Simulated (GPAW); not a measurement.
The Cl K edge of atom 3 in PdCl2 (P2_1/c), with 2 Pd at 2.32 Å (bent, 110°, site symmetry 1), was computed in 2 ways: full core hole (charged cell) and no core hole. Program and functional: GPAW, LDA, Gaussian full width 0.9 eV up to 4 eV, rising linearly to 3.5 eV at 25 eV; cells of 6 and 12 atoms (the run without a hole in the smaller).

Each run is counted from its own lowest empty level or Fermi level and scaled to a mean of 1 over its first 20 eV.

| E (eV) | run 1 | run 2 |
| --- | --- | --- |
| -2.0 | 0.00 | 0.00 |
| -1.4 | 0.00 | 0.00 |
| -0.8 | 0.02 | 0.03 |
| -0.2 | 0.43 | 0.67 |
| 0.4 | 2.55 | 2.06 |
| 1.0 | 2.58 | 1.02 |
| 1.6 | 0.63 | 0.23 |
| 2.2 | 0.04 | 0.03 |
| 2.8 | 0.00 | 0.00 |
| 3.4 | 0.01 | 0.00 |
| 4.0 | 0.11 | 0.09 |
| 4.6 | 0.51 | 0.52 |
| 5.2 | 1.21 | 1.33 |
| 5.8 | 1.60 | 1.81 |
| 6.4 | 1.21 | 1.26 |
| 7.0 | 0.62 | 0.69 |
| 7.6 | 0.58 | 0.64 |
| 8.2 | 0.92 | 1.03 |
| 8.8 | 1.24 | 1.44 |
| 9.4 | 1.45 | 1.65 |
| 10.0 | 1.49 | 1.68 |
| 10.6 | 1.39 | 1.54 |
| 11.2 | 1.32 | 1.35 |
| 11.8 | 1.27 | 1.19 |
| 12.4 | 1.15 | 1.04 |
| 13.0 | 0.99 | 0.90 |
| 13.6 | 0.87 | 0.83 |
| 14.2 | 0.79 | 0.83 |
| 14.8 | 0.76 | 0.87 |
| 15.4 | 0.77 | 0.91 |
| 16.0 | 0.82 | 0.94 |
| 16.6 | 0.88 | 1.00 |
| 17.2 | 0.95 | 1.10 |
| 17.8 | 1.01 | 1.20 |
| 18.4 | 1.08 | 1.28 |
| 19.0 | 1.13 | 1.31 |
| 19.6 | 1.15 | 1.29 |
| 20.2 | 1.12 | 1.24 |
| 20.8 | 1.06 | 1.17 |
| 21.4 | 1.00 | 1.11 |
| 22.0 | 0.96 | 1.08 |
| 22.6 | 0.94 | 1.08 |
| 23.2 | 0.94 | 1.10 |
| 23.8 | 0.95 | 1.12 |
| 24.4 | 0.97 | 1.13 |
| 25.0 | 0.98 | 1.13 |
| 25.6 | 0.99 | 1.11 |
| 26.2 | 0.98 | 1.09 |
| 26.8 | 0.96 | 1.07 |
| 27.4 | 0.94 | 1.06 |
| 28.0 | 0.91 | 1.06 |
| 28.6 | 0.89 | 1.07 |
| 29.2 | 0.89 | 1.08 |
| 29.8 | 0.89 | 1.09 |
| 30.4 | 0.91 | 1.11 |
| 31.0 | 0.93 | 1.13 |
| 31.6 | 0.94 | 1.15 |

Question: Which run is which?

Run 1: no core hole (area from −2 to 6 eV 5.7, main maxima 0.7 eV (3.19), 5.8 eV (1.60), 9.8 eV (1.50) and 19.5 eV (1.15)). Run 2: full core hole (charged cell) (area from −2 to 6 eV 4.5, main maxima 0.4 eV (2.06), 5.8 eV (1.81), 9.8 eV (1.69) and 19.1 eV (1.31)). With each curve scaled to its own mean, the area from −2 to 6 eV with the hole is 4.5 against 5.7, and the centre of weight from −1 to 20 eV moves by +0.8 eV (first and strongest maxima below 20 eV: 0.7 eV (3.19), 5.8 eV (1.60) and 9.8 eV (1.50) without the hole, 0.4 eV (2.06), 5.8 eV (1.81) and 9.8 eV (1.69) with it): the weight at the onset falls, probably as the absorber's own filled states drop away from the neighbours' empty ones and mix less with them.

Wall times of the underlying runs (GPAW, LDA, PdCl2, cutoff 430 eV), all on 4 MPI ranks of Arm Neoverse V1, shared host:

| run | atoms | k-mesh | spectrum's k-mesh | empty bands | core hole | wall time |
| --- | --- | --- | --- | --- | --- | --- |
| SCF | 6 | 5×6×4 | – | – | – | 41 s |
| core-level spectrum | 6 | 5×6×4 | 4×5×3 | 95 | – | 99 s |
| core-level spectrum | 12 | 3×3×3 | 3×3×3 | 187 | FCH | 4.8 min |

[Hosts, paths, dates, database ids (printed as entryN), source tags and the programs' standing remarks are cut or masked in the printed files.]

[Lists of maxima count a maximum above −3 eV only where it reaches 4 % of the highest in the window and stands out from its surroundings by 2 % of it (1.5 % where it reaches 55 %); shoulders and weaker maxima are passed over, and of the rest the first, up to two pre-edge ones and the few strongest are named.]
